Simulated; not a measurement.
**Sensitivity of the G0W0 gap of KMgF3 (Pm-3m)**

A base run on KMgF3 (Pm-3m), then changed inputs.

Program: an electronic-structure code. Level of theory: G0W0 on PBE, plane waves, PAW; PAW set soft_1. Results are calculated unless marked as measured.

This is a report of a sequence of runs, with most program output left out.

**1. The structure**

The structure is cubic, space group Pm-3m (No. 221). The conventional cell has a = 3.986 Å, b = 3.986 Å, c = 3.986 Å, α = 90.00°, β = 90.00°, γ = 90.00°. Nearest to K lie 12 F at 2.82 Å. Mg has 6 F at 1.99 Å nearest. Nearest to F lie 2 Mg at 1.99 Å and 4 K at 2.82 Å. Farther neighbours and most contacts between anions are not listed.

The cell and positions come from the Crystallography Open Database and are kept as given unless a step says otherwise.

**2. The base run: 4×4×4 mesh, 143 empty bands, screening to 100 eV, PAW set soft_1 files**

Now the one-shot GW correction: screening in the RPA, then the self-energy of the levels asked for. This step takes PAW set soft_1 files.

input.yaml reads:

```yaml
crystal:
  lattice:
    - [3.9859, 0.0, 0.0]
    - [0.0, 3.9859, 0.0]
    - [0.0, 0.0, 3.9859]
  atoms:
    - { symbol: K, position: [0.5, 0.5, 0.5] }
    - { symbol: Mg, position: [0.0, 0.0, 0.0] }
    - { symbol: F, position: [0.5, 0.0, 0.0] }
    - { symbol: F, position: [0.0, 0.5, 0.0] }
    - { symbol: F, position: [0.0, 0.0, 0.5] }
kpoints:
  mp_grid: { grid: [4, 4, 4] }
hamiltonian:
  xc: pbe
  pseudopotentials: { kind: paw, paw: { folder: soft_1 } }
scf:
  occupations: { method: fixed }
gw:
  n_empty_bands: 143
  ecut_chi: 100
  qp_bands: [v2, c2]
  qp_kpoints: band_edges
  screening: { model: contour_deformation }
```

On the command line:

```sh
$ dft run input.yaml --threads 3 --pin off --max-ram 92160MiB --backend cuda --events-out ev --progress --plain --runs-dir out --devices 1 --max-vram 13GiB
```

Run time: 11 s. Hardware: 1 × NVIDIA H100 80GB HBM3 (shared by 6 runs) with 3 threads of AMD EPYC 7R13 (Zen 3), shared host; peak memory 1 GiB; 11 s of CPU time.

Numbers from this step:

* bands summed: 163
* RPA ε∞ on this mesh (eigenvalues): 2.016, 2.016, 2.016
* plane waves in the screening matrix: 147
* q-points in the mesh: 64
* G0W0 gap on the mesh: 11.14 eV
* k of the valence top: -0.5, -0.5, -0.5
* k of the conduction bottom: 0, 0, 0
* starting gap on the mesh: 7.334 eV
* Z at the valence top: 0.8133
* Z at the conduction bottom: 0.8916
* least direct G0W0 gap on the computed points: 11.47 eV

The gap on the mesh goes from 7.33 eV to 11.14 eV, a correction of +3.81 eV. Between the two edge states, bare exchange in place of the xc potential would open the gap by 12.59 eV, and correlation takes back 8.78 eV.

**3. Variant: coarser q mesh**

Edit input.yaml of step 2 so:

```diff
@@ -24 +24,2 @@
   screening: { model: contour_deformation }
+  q_mesh: [2, 2, 2]
```

It took 10 s on 1 × NVIDIA H100 80GB HBM3 (shared by 6 runs) with 3 threads; peak memory 1 GiB.

Against the base:

| setting | base | variant |
| --- | --- | --- |
| q mesh | - | [2, 2, 2] |

| quantity | variant | base |
| --- | --- | --- |
| starting gap on the mesh | 7.334 | 7.334 |
| G0W0 gap on the mesh | 11.194 | 11.142 |
| least direct G0W0 gap on the computed points | 11.536 | 11.474 |
| Z at the valence top | 0.812 | 0.813 |
| Z at the conduction bottom | 0.888 | 0.892 |

**4. Variant: wavefunction cutoff**

Edit input.yaml of step 3 so:

```diff
@@ -24,2 +24,3 @@
   screening: { model: contour_deformation }
-  q_mesh: [2, 2, 2]
+basis:
+  ecutwfc: 350
```

The job ended after 12 s (1 × NVIDIA H100 80GB HBM3 (shared by 6 runs) with 3 threads; peak memory 1.1 GiB).

The G0W0 gap on the mesh is 11.154 eV.

Against the base:

| setting | base | variant |
| --- | --- | --- |
| typed cutoff | - | 350 |

| quantity | variant | base |
| --- | --- | --- |
| starting gap on the mesh | 7.343 | 7.334 |
| G0W0 gap on the mesh | 11.154 | 11.142 |
| least direct G0W0 gap on the computed points | 11.487 | 11.474 |
| Z at the valence top | 0.813 | 0.813 |
| Z at the conduction bottom | 0.892 | 0.892 |

**5. What came out**

```yaml
base: 11.14 eV, 11 s
coarser_q_mesh: 11.19 eV, 10 s
wavefunction_cutoff: 11.15 eV, 12 s
```

What this shows: Coarser q mesh: the gap moves by +0.05 eV; such settings are too crude to quote. Wavefunction cutoff: the gap moves by +0.01 eV (the plane-wave cutoff goes from 420 to 350 eV). All runs here use a coarse mesh and modest cutoffs; they test settings and are not final values. The 4×4×4 mesh is coarse for this cell (its supercell is 16 Å along the shortest edge). The RPA ε∞ on it, from the PBE start, is 2.02; such meshes misread the long-range screening, most where the gap is narrow. This is the ideal cubic cell; many perovskites, halides above all, are cubic only on average, and local tilts or off-centring can widen the gap.

[Paths, hosts, dates, memory and timing lines, banners, echoed tables and standing remarks are left out of the program output.]

[Logs are printed without paths, hosts, clocks, repeated set-up lines and the standing remarks that a program may print on its own settings, such as how far it seeks lower states.]

[Runs of the session that timed out or met a known fault of the program may be left out.]

[Cells called generated may have been cut or substituted from an entry of the Crystallography Open Database or the Materials Project.]

[Hosts, paths, dates, database ids (printed as entryN), source tags and the programs' standing remarks are cut or masked in the printed files.]
